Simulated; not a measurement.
# KNbO3 (P4mm): band gap by G0W0 on LDA

Aim: the quasiparticle gap of KNbO3 (P4mm), starting from LDA.

Main program and level: unnamed code; LDA, then G0W0 on it, plane waves, PAW.

This is a report of a sequence of runs, with most program output left out.

In doubt: masses and optical values from hybrid runs of this build are listed as unsure (in some of the runs), which bears on the screening that GW takes from such a start.

## (1) Starting point

Symmetry: P4mm, No. 99, tetragonal system. The conventional cell has a = 3.996 Å, b = 3.996 Å, c = 4.063 Å, α = 90.00°, β = 90.00°, γ = 90.00°. Nearest to K lie 12 O at 2.79 to 2.91 Å. Nearest to Nb lie 6 O at 1.85 to 2.21 Å. O has 2 Nb at 1.85 to 2.21 Å and 4 K at 2.83 Å nearest. O has 2 Nb at 2.00 Å and 4 K at 2.79 to 2.91 Å nearest. Farther neighbours and most contacts between anions are not listed.

The cell and positions come from the Crystallography Open Database and are kept as given unless a step says otherwise. The default PAW set here is soft_2. Its files were made with PBE.

## (2) Bands along the symmetry lines

Levels along a band path and on the mesh show where this functional puts the band edges.

This step: DFT, LDA, plane waves, PAW.

The input, input.yaml:

```yaml
crystal:
  lattice:
    - [3.996, 0.0, 0.0]
    - [0.0, 3.996, 0.0]
    - [0.0, 0.0, 4.063]
  atoms:
    - { symbol: K, position: [0.0, 0.0, 0.018] }
    - { symbol: Nb, position: [0.5, 0.5, 0.5] }
    - { symbol: O, position: [0.5, 0.5, 0.044] }
    - { symbol: O, position: [0.5, 0.0, 0.54] }
    - { symbol: O, position: [0.0, 0.5, 0.54] }
kpoints:
  mp_grid: { grid: [6, 6, 6] }
  band_path:
    path:
      - [[0.0, 0.0, 0.0], [0.0, 0.5, 0.0], [0.5, 0.5, 0.0], [0.0, 0.0, 0.0], [0.0, 0.0, 0.5], [0.0, 0.5, 0.5], [0.5, 0.5, 0.5], [0.0, 0.0, 0.5]]
      - [[0.0, 0.5, 0.0], [0.0, 0.5, 0.5]]
      - [[0.5, 0.5, 0.0], [0.5, 0.5, 0.5]]
    npoints: 10
hamiltonian:
  xc: lda
scf:
  occupations: { method: fermi_dirac, width: 0.02 }
  n_extra_bands: 5
output:
  eigenvalues: true
  write_density: true
  write_potential: true
  elf: true
  volumetric_format: npy
```

The run is started by

```console
> dft run input.yaml --threads 2 --pin off --max-ram 92160MiB --backend cuda --events-out ev --progress --plain --runs-dir out --devices 1 --max-vram 13GiB  # rebuilt from the run's record
```

The job ended after 3.5 s (1 × NVIDIA H100 80GB HBM3 (shared by 6 runs) with 2 threads of AMD EPYC 7R13 (Zen 3), shared host; peak memory 0.93 GiB; 4.9 s of CPU time).

Numbers from this step:

* filled bands: 20
* gap: 1.506 eV
* valence top at: A
* conduction bottom at: Γ
* least direct gap: 2.368 eV

Over mesh and path the gap is 1.506 eV, from k = (0.500, 0.500, 0.500) to k = Γ. The least direct gap found is 2.368 eV, at k = (0.000, 0.000, 0.050).

Electronic bands along the path, in eV, zero at the top of the highest nominally filled band:

| point | band 17 | band 18 | band 19 | band 20 | band 21 | band 22 | band 23 | band 24 |
| --- | --- | --- | --- | --- | --- | --- | --- | --- |
| Γ | -1.19 | -1.06 | -0.86 | -0.86 | 1.51 | 2.17 | 2.17 | 5.53 |
| halfway | -1.55 | -1.43 | -1.39 | -1.11 | 2.21 | 2.93 | 3.04 | 5.61 |
| X | -2.14 | -1.64 | -1.54 | -1.18 | 2.27 | 4.11 | 4.24 | 5.58 |
| halfway | -1.82 | -1.78 | -1.29 | -0.55 | 3.08 | 4.24 | 4.53 | 6.22 |
| M | -1.65 | -1.61 | -1.61 | -0.04 | 4.26 | 4.26 | 5.17 | 6.22 |
| halfway | -1.99 | -1.43 | -1.20 | -0.69 | 2.92 | 3.17 | 3.63 | 6.21 |
| Γ | -1.19 | -1.06 | -0.86 | -0.86 | 1.51 | 2.17 | 2.17 | 5.53 |
| halfway | -1.73 | -1.42 | -0.84 | -0.84 | 1.56 | 3.21 | 3.21 | 5.54 |
| Z | -2.09 | -1.63 | -0.85 | -0.85 | 1.62 | 4.22 | 4.22 | 5.55 |
| halfway | -1.67 | -1.41 | -1.33 | -0.71 | 2.99 | 4.24 | 4.46 | 6.51 |
| R | -1.48 | -1.48 | -1.47 | -0.25 | 4.15 | 4.25 | 5.12 | 6.77 |
| halfway | -3.13 | -0.71 | -0.57 | -0.23 | 4.57 | 4.59 | 5.18 | 8.42 |
| A | -3.94 | -0.21 | -0.21 | 0.00 | 5.23 | 5.23 | 5.24 | 8.37 |
| halfway | -2.88 | -0.82 | -0.82 | -0.62 | 3.70 | 4.52 | 4.53 | 8.27 |
| Z | -2.09 | -1.63 | -0.85 | -0.85 | 1.62 | 4.22 | 4.22 | 5.55 |
| jump to X | -2.14 | -1.64 | -1.54 | -1.18 | 2.27 | 4.11 | 4.24 | 5.58 |
| halfway | -1.66 | -1.50 | -1.48 | -0.76 | 3.27 | 4.13 | 4.57 | 6.52 |
| R | -1.48 | -1.48 | -1.47 | -0.25 | 4.15 | 4.25 | 5.12 | 6.77 |
| jump to M | -1.65 | -1.61 | -1.61 | -0.04 | 4.26 | 4.26 | 5.17 | 6.22 |
| halfway | -3.42 | -0.77 | -0.77 | -0.02 | 4.66 | 4.66 | 5.21 | 8.02 |
| A | -3.94 | -0.21 | -0.21 | 0.00 | 5.23 | 5.23 | 5.24 | 8.37 |

ELF in the ac plane at fractional y = 0.500, with atoms of Nb and O within 0.2 Å of it. It is the smooth field of the valence electrons, not physical close to the nuclei.

Ten even steps from '0' (0.01) to '9' (0.82), each cell a mean:
```
00037999996200
11014899973001
65211233311136
99621234311379
99942699952599
58944887973697
48945952684597
89835975883599
99623788862379
76311344421146
21014566653111
00037999996200
00159974898400
00159974898400
```
Columns run along a (4.0 Å), rows up along c (4.1 Å). Atoms in or near the plane, at fractional coordinates: Nb at (0.50, 0.50), O at (0.50, 0.04), O at (0.00, 0.54).

Valence density in the ac plane at fractional y = 0.500, with atoms of Nb and O within 0.2 Å of it. It is the smooth field of the valence electrons, not physical close to the nuclei.

Ten even steps from '_' (0.0 e/Å³) to '@' (7.0 e/Å³), each cell a mean:
```
__________..==++--..________
____________......__________
____________________________
..__________....____________
++--..____::--==--..____..--
@@**::....==**##**--....--##
@@##::..::++##**##==....==%%
**==..__..++####**--....::==
....______::==++==..______..
__________..::::..__________
__________....::..__________
__________..==++--..________
__________--##@@**::________
__________--%%@@##::________
```
Columns run along a (4.0 Å), rows up along c (4.1 Å). Atoms in or near the plane, at fractional coordinates: Nb at (0.50, 0.50), O at (0.50, 0.04), O at (0.00, 0.54).

## (3) One-shot GW

G0W0 replaces the xc potential by a self-energy built once from the orbitals of the start. Levels are corrected in the window of bands that the input names, at points of the mesh.

This step: G0W0 on LDA, plane waves, PAW.

input.yaml, the sections that differ from step 2:

```yaml
kpoints:
  mp_grid: { grid: [4, 4, 4] }
scf:
  occupations: { method: fixed }
gw:
  n_empty_bands: 513
  ecut_chi: 230.0
  qp_bands: [v2, c2]
  qp_kpoints: band_edges
  screening: { model: contour_deformation }
# crystal, hamiltonian: as in step 2
# output: removed
```

Wall time 25 s (1 × NVIDIA H100 80GB HBM3 (shared by 6 runs) with 2 threads); peak memory 2.1 GiB.

This step gave:

```yaml
bands_summed: 533
rpa_eps_infinity_on_this_mesh_eigenvalues: 5.024, 6.198, 6.198
plane_waves_in_the_screening_matrix: 487
q_points_in_the_mesh: 64
g0w0_gap_over_the_corrected_points: 2.896 eV
k_of_the_valence_top: -0.5, -0.5, -0.5
k_of_the_conduction_bottom: 0, 0, 0
starting_gap_on_the_mesh: 1.502 eV
z_at_the_valence_top: 0.7075
z_at_the_conduction_bottom: 0.7744
least_direct_g0w0_gap_over_the_corrected_points: 3.785 eV
```

Over 8 of 18 irreducible mesh points the G0W0 gap is 2.896 eV, from k = (-0.500, -0.500, -0.500) to k = Γ. The LDA gap of this run on the mesh is 1.502 eV. The two states that bound the G0W0 gap lie that far apart at the start, so the correction of the gap is 2.896 − 1.502 = +1.394 eV. The start of this run differs from the step before in mesh (6×6×6 and 4×4×4).

Labels follow the order of the start: v1 is the top filled band, c1 the lowest empty one; levels that stay degenerate share a row, the window can cut a multiplet, doubted levels are not marked in this list, bands outside the window were not corrected, and the list may be a part of the corrected levels. Levels before and after the correction, in eV, zero at the valence-band top of each column:

|  | conduction bottom | valence top |
| --- | --- | --- |
| Kohn-Sham | 1.50 | 0.00 |
| G0W0 | 2.90 | 0.00 |

|  | level | occupation | energy (eV) |
| --- | --- | --- | --- |
| Kohn-Sham | Γ v2-v1 | 2 | -0.863 |
| Kohn-Sham | Γ c1 | 0 | 1.502 |
| Kohn-Sham | Γ c2 | 0 | 2.169 |
| Kohn-Sham | (-0.5 -0.5 -0.5) v2 | 2 | -0.206 |
| Kohn-Sham | (-0.5 -0.5 -0.5) v1 | 2 | 0.000 |
| Kohn-Sham | (-0.5 -0.5 -0.5) c1-c2 | 0 | 5.227 |
| G0W0 | Γ v2-v1 | 2 | -0.889 |
| G0W0 | Γ c1 | 0 | 2.896 |
| G0W0 | Γ c2 | 0 | 3.572 |
| G0W0 | (-0.5 -0.5 -0.5) v2 | 2 | -0.245 |
| G0W0 | (-0.5 -0.5 -0.5) v1 | 2 | 0.000 |
| G0W0 | (-0.5 -0.5 -0.5) c1-c2 | 0 | 6.695 |

The parts of the quasiparticle energy for the two states that bound the G0W0 gap, in eV on the run's own scale (QP = start + Σx + Σc − Vxc, with Σc at the quasiparticle energy):

| edge | k | band | start | Σx | Σc | Vxc | Z | QP |
| --- | --- | --- | --- | --- | --- | --- | --- | --- |
| valence top | (-0.500, -0.500, -0.500) | 20 | 7.943 | −25.925 | 4.374 | −21.073 | 0.708 | 7.465 |
| conduction bottom | Γ | 21 | 9.446 | −12.483 | −5.103 | −18.501 | 0.774 | 10.361 |

## (4) Spin-orbit coupling in LDA

This run has two-component orbitals with spin-orbit coupling.

This step: DFT, LDA with spin-orbit coupling, plane waves, PAW.

input.yaml, the sections that differ from step 3:

```yaml
kpoints:
  mp_grid: { grid: [6, 6, 6] }
  band_path:
    path:
      - [0.0, 0.0, 0.0]
      - [0.0, 0.5, 0.0]
      - [0.5, 0.5, 0.0]
      - [0.0, 0.0, 0.5]
      - [0.0, 0.5, 0.5]
      - [0.5, 0.5, 0.5]
      - [0.0, 0.0, 0.05]
    npoints: 1
scf:
  occupations: { method: fixed }
  n_extra_bands: 10
magnetization:
  noncollinear: true
  spin_orbit: true
output:
  eigenvalues: true
# crystal, hamiltonian: as in step 3
# gw: removed
```

Elapsed: 7.4 s, on 1 × NVIDIA H100 80GB HBM3 (shared by 6 runs) with 2 threads; peak memory 0.94 GiB.

Numbers from this step:

```
gap                  : 1.504 eV
valence top at       : A
conduction bottom at : Γ
least direct gap     : 2.344 eV
```

Over mesh and listed points the gap is 1.504 eV, from k = (0.500, 0.500, 0.500) to k = Γ. The least direct gap found is 2.344 eV, at k = (0.000, 0.000, 0.050). LDA+SOC against LDA: 1.504 − 1.506 = −0.002 eV, with the same mesh, set of files (read in its fully relativistic form for the spin-orbit run) and cutoff, and both edges at the same k points. The spin-orbit run sees mesh and listed points alone, so its gap is an upper bound: the coupling can move an edge off these points, the more so as this crystal has no centre of inversion, and the change over the zone, its sign included where it is small, is not known.

## (5) The runs together

Each gap is the least one over the points named; times are wall times on shared hosts, not benchmarks. A G0W0 time includes the run's own self-consistent start. Runs with listed points see these and the mesh alone, so an edge that moves elsewhere is missed. Rows marked * are further runs, not shown as steps, whose inputs differ from the G0W0 step on the same start in the columns given; solver thresholds can differ too. Symmetry makes (0.500, 0.500, 0.500) and (-0.500, -0.500, -0.500) one point.

| level | mesh | files, cutoff | bands summed, screening | points | gap (eV) | valence top | conduction bottom | least direct gap (eV) | time |
| --- | --- | --- | --- | --- | --- | --- | --- | --- | --- |
| LDA | 6×6×6 | soft_2 PAW, 420 eV | - | mesh and path | 1.506 | (0.500, 0.500, 0.500) | Γ | 2.368 | 3.5 s |
| LDA+SOC | 6×6×6 | soft_2 PAW, 420 eV | - | mesh and listed points | 1.504 | (0.500, 0.500, 0.500) | Γ | 2.344 | 7.4 s |
| G0W0@LDA* | 4×4×4 | soft_2 PAW, 420 eV | 104, 69 eV | 8 of 18 irreducible mesh points | 2.817 | (-0.500, -0.500, -0.500) | Γ | 3.706 | 7 s |
| G0W0@LDA* | 4×4×4 | soft_2 PAW, 420 eV | 258, 138 eV | 8 of 18 irreducible mesh points | 2.814 | (-0.500, -0.500, -0.500) | Γ | 3.708 | 11 s |
| G0W0@LDA | 4×4×4 | soft_2 PAW, 420 eV | 533, 230 eV | 8 of 18 irreducible mesh points | 2.896 | (-0.500, -0.500, -0.500) | Γ | 3.785 | 25 s |
| G0W0@LDA* | 4×4×4 | soft_2 PAW, 420 eV | 533, 230 eV, plasmon pole | 8 of 18 irreducible mesh points | 2.823 | (-0.500, -0.500, -0.500) | Γ | 3.741 | 20 s |

## (6) Summary of results

```
LDA gap over mesh and path                        : 1.506 eV, from k = (0.500, 0.500, 0.500) to k = Γ
G0W0@LDA gap over 8 of 18 irreducible mesh points : 2.896 eV, from k = (-0.500, -0.500, -0.500) to k = Γ
LDA+SOC gap over mesh and listed points           : 1.504 eV
GW settings                                       : 4×4×4 mesh, 513 empty bands, screening to 230 eV
known limits                                      : finite bands, screening cutoff and k mesh; no spin-orbit coupling in G0W0
```

**Reading.** Over 8 of 18 irreducible mesh points the G0W0 gap is 2.896 eV, from k = (-0.500, -0.500, -0.500) to k = Γ. The LDA gap of this run on the mesh is 1.502 eV. The two states that bound the G0W0 gap lie that far apart at the start, so the correction of the gap is 2.896 − 1.502 = +1.394 eV. The valence state moves by 7.465 − 7.943 = −0.478 eV and the conduction state by 10.361 − 9.446 = +0.915 eV, on the run's own scale; with 104 bands the edge states move by +0.060 and +1.375 eV, so the split between the edges depends on the bands and cutoff. Both edges that LDA shows over mesh and path lie at k points where levels were corrected. Levels at other points were not corrected, so a lower G0W0 gap elsewhere in the zone is not ruled out. From 104 bands and 69 eV to 533 bands and 230 eV the gap moves by 2.896 − 2.817 = +0.079 eV (rung by rung 2.817, 2.814, 2.896 eV); bands and screening cutoff rise together, so their parts are not told apart. The gap turns back along the series (2.817, 2.814, 2.896 eV), so no line is drawn and the limit is not known. With the plasmon pole model in place of the contour deformation model and all else as in the G0W0@LDA row with 533 bands, the gap differs by 2.823 − 2.896 = −0.073 eV. G0W0 on other starts in this series, not shown as steps and not all at these settings: 3.214 eV on HSE06 (4×4×4, soft_2 PAW, 533 bands, 230 eV) and 3.454 eV on PBE0 (4×4×4, soft_2 PAW, 533 bands, 230 eV). LDA+SOC against LDA: 1.504 − 1.506 = −0.002 eV, with the same mesh, set of files (read in its fully relativistic form for the spin-orbit run) and cutoff, and both edges at the same k points. The spin-orbit run sees mesh and listed points alone, so its gap is an upper bound: the coupling can move an edge off these points, the more so as this crystal has no centre of inversion, and the change over the zone, its sign included where it is small, is not known. What spin-orbit coupling does to the G0W0 levels was not computed, so no sum with the G0W0 gap is formed. The G0W0 runs are scalar-relativistic. No pair of G0W0 runs that differ in the mesh alone is shown (4×4×4 is a supercell whose nearest images lie 16 Å apart), so the error from the mesh is not known here. G0W0@LDA runs of this series with other atomic data on the same mesh, not shown as steps, give 2.943 eV (hard PAW, 930 eV, 781 bands, screening to 299 eV); where bands and cutoffs differ too, the part of the files is not isolated.

[Paths, hosts, dates, memory and timing lines, banners, echoed tables and standing remarks are left out of the program output.]

[Logs are printed without paths, hosts, clocks, repeated set-up lines and the standing remarks that a program may print on its own settings, such as how far it seeks lower states.]

[Runs of the session that timed out or met a known fault of the program may be left out.]

[Cells called generated may have been cut or substituted from an entry of the Crystallography Open Database or the Materials Project.]

[Hosts, paths, dates, database ids (printed as entryN), source tags and the programs' standing remarks are cut or masked in the printed files.]

[Where an RPA ε∞ is given, it is that of the G0W0 mesh and is not shown converged in it. Names of k-points follow the symmetry that the program found, which can be lower than the space group named. Band edges on a path are those of the sampled points; other points can move an edge, and change direct to indirect where valleys lie close.]

[Hybrid gaps are those of their k-mesh and are not shown converged in it.]
